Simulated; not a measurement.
# Optical spectrum of MgS (Niningerite), level by level

How far do the settings move the optical read-outs of MgS (Niningerite)?

Main program and level: unnamed code; DFT, PBE, plane-wave PAW, default files, scalar-relativistic, independent-particle optical response without local fields.

**1. The structure**

The structure is cubic, space group Fm-3m (No. 225). Conventional cell: a = 5.203 Å, b = 5.203 Å, c = 5.203 Å, α = 90.00°, β = 90.00°, γ = 90.00°. S has 6 Mg at 2.60 Å nearest. Nearest to Mg lie 6 S at 2.60 Å. Farther neighbours and most contacts between anions are not listed.

**2. Spectrum**

The spectrum is a sum over vertical transitions between filled and empty bands at the fixed density, so many empty bands are needed.

File input.yaml:

```yaml
crystal:
  lattice:
    - [0.0, 2.60165, 2.60165]
    - [2.60165, 0.0, 2.60165]
    - [2.60165, 2.60165, 0.0]
  atoms:
    - { symbol: S, position: [0.5, 0.5, 0.5] }
    - { symbol: Mg, position: [0.0, 0.0, 0.0] }
kpoints:
  mp_grid: { grid: [7, 7, 7] }
scf:
  occupations: { method: fixed }
hamiltonian:
  xc: pbe
  pseudopotentials: { kind: paw }
output:
  optics:
    e_range: [0, 22]
    de: 0.05
    sigma: 0.1
    nscf_kmesh: { grid: [12, 12, 12] }
    bands: { spectra_wanted_up_to: 22 }
```

Launch:

```bash
dft run input.yaml --threads 4 --pin off --max-ram 8192MiB --backend cpu --events-out ev --progress --plain --runs-dir out
```

Numbers of over 12 decimals in the logs are rounded to 6 here.

The program printed:

```text
[...]
Crystal: 2 atoms, lattice volume = 35.219 Å³
Basis set: ecut = 420 eV, 701 PW (Γ)
Bands: 12, of which v1, the nominal top of the filled ones, is band 8 counted from 1 (7 counted from 0)
[...]
Space group: Fm-3m (ITA 225), of the structure as read, at distance tolerance 3.3e-5 Å
k-points: 20 of 343
[...]
preconditioner: auto → none  [insulator: Δε(μ)=2.995 eV  Ē_g=11.750 eV  n_scr=8 (ndim 8)  ℏωp=17.7 eV  f_vac=0.000  ε∞_Penn≈3.3]
[...]
SCF 1 converged in 8 iterations: F = -2828.746307 eV  dr2 = 3.57e-12
[...]
SCF converged after 8 iterations
Free energy (F): -2828.746307 eV
[...]
Fermi energy:    6.389570 eV
[...]
(head of the table of spectra)
# eps_inf(xx yy zz) = 5.898279 5.898279 5.898279
# eps_inf_bands = all
# eps_inf_summed_bands(xx yy zz) = 5.876773 5.876773 5.876773
# eps_inf_completed(xx yy zz) = 5.898279 5.898279 5.898279
# k_sum = mesh_cells
# eps2_relative_error = 0.0007
# eps_inf_relative_error = 0.0037
# f_sum_n_eff(xx yy zz) = 8.605478 8.605478 8.605478 of n_electrons = 16.000000
# f_sum_n_eff_momentum_only(xx yy zz) = 9.377537 9.377537 9.377537
# n_bands = 29
# n_bands_set_by = photon_energy
# valid_up_to_ev = 31.560407
# evaluated_top_ev = 111.400000
# all_electron_strengths = true
# band_completion = completed
# lanczos_steps = 6
# wanted_up_to_ev = 22.000000
# change_inside_cells = 0.0002 (estimated)
```

It took 3.8 s on 4 threads of Arm Neoverse V2, shared host; peak memory 0.62 GiB; 13 s of CPU time.

Numbers from this step:

| Quantity | Value |
| --- | --- |
| electronic dielectric constant ε∞, mean over x, y and z (by symmetry where fewer were run) | 5.898 |
| absorption onset, first axis (α over 10⁴ cm⁻¹, or the direct gap if that lies higher) | 3.749 eV |
| main peak of Im epsilon, first axis | 6.104 eV |
| centre of weight of the strongest loss peak in the window | 18.00 eV |
| photocurrent from vertical transitions in a film 500 nm thick on a perfect mirror (two passes), AM1.5G, no front reflection, all carriers collected | 0.1237 mA/cm² |
| least direct gap on the mesh | 3.722 eV |
| bands summed | 29 |
| spectra valid up to | 31.56 eV |
| program's estimate of the k-sum error in Im epsilon | 0.07 % |
| electrons in the f-sum | 8.605 |

The Im ε, any direction has structure finer than the step of the table below, so its rows give means over 1 eV, whole bins alone (the curve runs from 0 to 22 eV). Peaks (eV: height): 6.1: 20.1, 7.5: 11.1.

Im ε, any direction against photon energy; means over each step:

photon energy (eV), Im ε, any direction and a bar:
```
        3        0.0 
        4        0.5 #
        5        6.2 ############
        6       15.4 ##############################
        7        9.0 ##################
        8        9.4 ##################
        9        4.5 #########
       10        2.9 ######
       11        2.0 ####
       12        1.2 ##
       13        0.8 #
       14        0.5 #
       15        0.4 #
       16        0.3 #
       17        0.2 
       18        0.2 
       19        0.2 
       20        0.2 
       21        0.1
```

**3. Sum at the mesh points, 12×12×12**

Without k·p interpolation the sum runs over the mesh points alone, as most programs do it; it is cheaper and noisier.

Edit input.yaml of step 2 so:

```diff
@@ -21,2 +21,3 @@
     nscf_kmesh: { grid: [12, 12, 12] }
+    kdotp_interpolation: "off"
     bands: { spectra_wanted_up_to: 22 }
```

The program printed:

```text
[...]
Crystal: 2 atoms, lattice volume = 35.219 Å³
Basis set: ecut = 420 eV, 701 PW (Γ)
Bands: 12, of which v1, the nominal top of the filled ones, is band 8 counted from 1 (7 counted from 0)
[...]
k-points: 20 of 343
[...]
SCF 1 converged in 8 iterations: F = -2828.746307 eV  dr2 = 3.57e-12
[...]
SCF converged after 8 iterations
Free energy (F): -2828.746307 eV
[...]
Fermi energy:    6.389570 eV
[...]
(head of the table of spectra)
# eps_inf(xx yy zz) = 5.899588 5.899588 5.899588
# eps_inf_bands = all
# eps_inf_summed_bands(xx yy zz) = 5.878082 5.878082 5.878082
# eps_inf_completed(xx yy zz) = 5.899588 5.899588 5.899588
# k_sum = mesh_points (output.optics.kdotp_interpolation: off)
# eps_inf_relative_error = 0.0008
# f_sum_n_eff(xx yy zz) = 8.602472 8.602472 8.602472 of n_electrons = 16.000000
# f_sum_n_eff_momentum_only(xx yy zz) = 9.377091 9.377091 9.377091
# n_bands = 29
# n_bands_set_by = photon_energy
# valid_up_to_ev = 32.478388
# evaluated_top_ev = 111.350000
# all_electron_strengths = true
# band_completion = completed
# lanczos_steps = 6
# wanted_up_to_ev = 22.000000
```

It took 2.3 s on 4 threads; peak memory 0.32 GiB; 7.5 s of CPU time.

This step gave:

| Quantity | Value |
| --- | --- |
| electronic dielectric constant ε∞, mean over x, y and z (by symmetry where fewer were run) | 5.900 |
| centre of weight of the strongest loss peak in the window | 18.02 eV |
| spectra valid up to | 32.48 eV |
| electrons in the f-sum | 8.602 |

The sum runs over mesh points 0.17 Å⁻¹ apart with no interpolation, so peaks are partly noise of the mesh and static values carry its error.

The Im ε has structure finer than the step of the table below, so its rows give means over 0.5 eV, whole bins alone (the curve runs from 0 to 22 eV). Peaks (eV: height): base run 6.10: 20.1, 7.55: 11.1; sum at the mesh points, 12×12×12 5.25: 11.7, 5.60: 18.3, 6.20: 24.1, 6.90: 11.1, 7.45: 11.2.

The runs together. The Im ε by photon energy; means over each step:

| photon energy (eV) | base run | sum at the mesh points, 12×12×12 |
| --- | --- | --- |
| 3.0 | 0 | 0 |
| 3.5 | 0.0192 | 0.0934 |
| 4.0 | 0.495 | 0.488 |
| 4.5 | 1.62 | 1.79 |
| 5.0 | 5.33 | 5.81 |
| 5.5 | 12.6 | 12.1 |
| 6.0 | 17.4 | 17.2 |
| 6.5 | 11.8 | 10.8 |
| 7.0 | 8.06 | 9.43 |
| 7.5 | 10.3 | 9.53 |
| 8.0 | 9.43 | 9.27 |
| 8.5 | 6.93 | 8.01 |
| 9.0 | 4.24 | 3.87 |
| 9.5 | 3.43 | 3.02 |
| 10.0 | 2.89 | 3.16 |
| 10.5 | 2.50 | 2.29 |
| 11.0 | 1.92 | 2.11 |
| 11.5 | 1.53 | 1.43 |
| 12.0 | 1.14 | 1.10 |
| 12.5 | 0.948 | 0.960 |
| 13.0 | 0.743 | 0.792 |
| 13.5 | 0.584 | 0.574 |
| 14.0 | 0.444 | 0.384 |
| 14.5 | 0.404 | 0.389 |
| 15.0 | 0.361 | 0.481 |
| 15.5 | 0.311 | 0.262 |
| 16.0 | 0.289 | 0.259 |
| 16.5 | 0.255 | 0.254 |
| 17.0 | 0.238 | 0.263 |
| 17.5 | 0.235 | 0.256 |
| 18.0 | 0.222 | 0.179 |
| 18.5 | 0.205 | 0.211 |
| 19.0 | 0.176 | 0.179 |
| 19.5 | 0.207 | 0.222 |
| 20.0 | 0.185 | 0.174 |
| 20.5 | 0.151 | 0.165 |
| 21.0 | 0.108 | 0.0909 |
| 21.5 | 0.101 | 0.103 |

ε∞ stays at 5.90, the least direct gap stays at 3.72 eV and the centre of weight of the strongest loss peak stays at 18.0 eV, in 60 % of the base run's time.

**4. Norm-conserving files**

Norm-conserving potentials need a higher cutoff and treat the core region otherwise than PAW, so they check the potentials.

This step: DFT, PBE, plane waves, norm-conserving files, scalar-relativistic, independent-particle optical response without local fields.

Edit input.yaml of step 3 so:

```diff
@@ -14,3 +14,3 @@
   xc: pbe
-  pseudopotentials: { kind: paw }
+  pseudopotentials: { kind: nc }
 output:
@@ -21,3 +21,2 @@
     nscf_kmesh: { grid: [12, 12, 12] }
-    kdotp_interpolation: "off"
     bands: { spectra_wanted_up_to: 22 }
```

The program printed:

```text
[...]
Crystal: 2 atoms, lattice volume = 35.219 Å³
Basis set: ecut = 1142.878222 eV, 3119 PW (Γ)
Bands: 12, of which v1, the nominal top of the filled ones, is band 8 counted from 1 (7 counted from 0)
[...]
k-points: 20 of 343
[...]
SCF 1 converged in 7 iterations: F = -1918.557122 eV  dr2 = 1.43e-10
[...]
SCF converged after 7 iterations
Free energy (F): -1918.557122 eV
[...]
Fermi energy:    6.364894 eV
[...]
(head of the table of spectra)
# eps_inf(xx yy zz) = 5.907447 5.907447 5.907447
# eps_inf_bands = all
# eps_inf_summed_bands(xx yy zz) = 5.885515 5.885515 5.885515
# eps_inf_completed(xx yy zz) = 5.907447 5.907447 5.907447
# k_sum = mesh_cells
# eps2_relative_error = 0.0007
# eps_inf_relative_error = 0.0037
# f_sum_n_eff(xx yy zz) = 8.649693 8.649693 8.649693 of n_electrons = 16.000000
# f_sum_n_eff_momentum_only(xx yy zz) = 10.674529 10.674529 10.674529
# n_bands = 29
# n_bands_set_by = photon_energy
# valid_up_to_ev = 31.583002
# evaluated_top_ev = 111.500000
# band_completion = completed
# lanczos_steps = 9
# wanted_up_to_ev = 22.000000
# change_inside_cells = 0.0001 (estimated)
```

Run time: 7.9 s. Hardware: 4 threads; peak memory 0.8 GiB.

Numbers from this step:

* electronic dielectric constant ε∞, mean over x, y and z (by symmetry where fewer were run): 5.907
* absorption onset, first axis (α over 10⁴ cm⁻¹, or the direct gap if that lies higher): 3.741 eV
* main peak of Im epsilon, first axis: 6.105 eV
* centre of weight of the strongest loss peak in the window: 18.06 eV
* photocurrent from vertical transitions in a film 500 nm thick on a perfect mirror (two passes), AM1.5G, no front reflection, all carriers collected: 0.1317 mA/cm²
* least direct gap on the mesh: 3.714 eV
* spectra valid up to: 31.58 eV
* electrons in the f-sum: 8.650

The runs together. Table of Im ε by photon energy; read off at these points:

| photon energy (eV) | base run | norm-conserving files |
| --- | --- | --- |
| 3.50 | 1.0e-4 | 1.5e-4 |
| 4.00 | 0.521 | 0.527 |
| 4.50 | 1.45 | 1.47 |
| 5.00 | 4.66 | 4.67 |
| 5.50 | 12.7 | 12.7 |
| 6.00 | 18.2 | 18.2 |
| 6.10 | 20.1 | 20.0 |
| 6.50 | 11.4 | 11.4 |
| 7.00 | 7.78 | 7.79 |
| 7.50 | 11.1 | 11.1 |
| 8.00 | 9.36 | 9.37 |
| 8.50 | 6.76 | 6.86 |
| 9.00 | 4.15 | 4.17 |
| 9.50 | 3.47 | 3.50 |
| 10.00 | 2.84 | 2.85 |
| 10.50 | 2.48 | 2.51 |
| 11.00 | 1.88 | 1.90 |
| 11.50 | 1.57 | 1.58 |
| 12.00 | 1.12 | 1.14 |
| 12.50 | 0.961 | 0.972 |
| 13.00 | 0.733 | 0.743 |
| 13.50 | 0.577 | 0.590 |
| 14.00 | 0.442 | 0.450 |
| 14.50 | 0.408 | 0.416 |
| 15.00 | 0.362 | 0.369 |
| 15.50 | 0.308 | 0.315 |
| 16.00 | 0.289 | 0.295 |
| 16.50 | 0.253 | 0.260 |
| 17.00 | 0.236 | 0.241 |
| 17.50 | 0.232 | 0.239 |
| 18.00 | 0.220 | 0.228 |
| 18.50 | 0.207 | 0.217 |
| 19.00 | 0.166 | 0.171 |
| 19.50 | 0.216 | 0.225 |
| 20.00 | 0.185 | 0.191 |
| 20.50 | 0.156 | 0.164 |
| 21.00 | 0.107 | 0.111 |
| 21.50 | 0.102 | 0.106 |
| 22.00 | 0.101 | 0.105 |

ε∞ hardly moves (5.898 to 5.907), the least direct gap goes from 3.72 to 3.71 eV, the onset goes from 3.75 to 3.74 eV and the main peak stays at 6.10 eV, at 2.1 times the base run's time.

**5. Runs side by side**

Times are for 4 threads of Arm Neoverse V2, shared host. The runs compared:

| no. | run | electronic dielectric constant ε∞, mean over x, y and z (by symmetry where fewer were run) | centre of weight of the strongest loss peak in the window (eV) | least direct gap on the mesh (eV) | time | memory (GiB) |
| --- | --- | --- | --- | --- | --- | --- |
| 1 | spectrum | 5.898 | 18.00 | 3.722 | 3.8 s | 0.62 |
| 2 | sum at the mesh points, 12×12×12 (k not converged) | 5.900 | 18.02 | 3.722 | 2.3 s | 0.32 |
| 3 | norm-conserving files | 5.907 | 18.06 | 3.714 | 7.9 s | 0.80 |

**6. Results**

```
electronic dielectric constant ε∞, mean over x, y and z (by symmetry where fewer were run) (independent particles)                                  : 5.90
absorption onset, first axis (α over 10⁴ cm⁻¹, or the direct gap if that lies higher)                                                               : 3.75 eV
main peak of Im epsilon, first axis                                                                                                                 : 6.10 eV
centre of weight of the strongest loss peak in the window, first axis                                                                               : 18.0 eV
photocurrent from vertical transitions in a film 500 nm thick on a perfect mirror (two passes), AM1.5G, no front reflection, all carriers collected : 0.124 mA/cm²
```

ε∞ changes by under 1 % in “norm-conserving files” and “sum at the mesh points, 12×12×12”. The absorption coefficient passes 10⁴ cm⁻¹ at 3.75 eV, in the ultraviolet, so the visible is passed. Excitons and phonon-assisted transitions are missing, and so are local fields; PBE gaps are as a rule too small, which pulls the onset down and ε∞ up. In the base run ε includes the program's bounded estimate of what the bands above those summed add.

[Logs are printed without paths, hosts, clocks, repeated set-up lines and the standing remarks that a program may print on its own settings, such as how far it seeks lower states.]

[Hosts, paths, dates, database ids (printed as entryN), source tags and the programs' standing remarks are cut or masked in the printed files.]
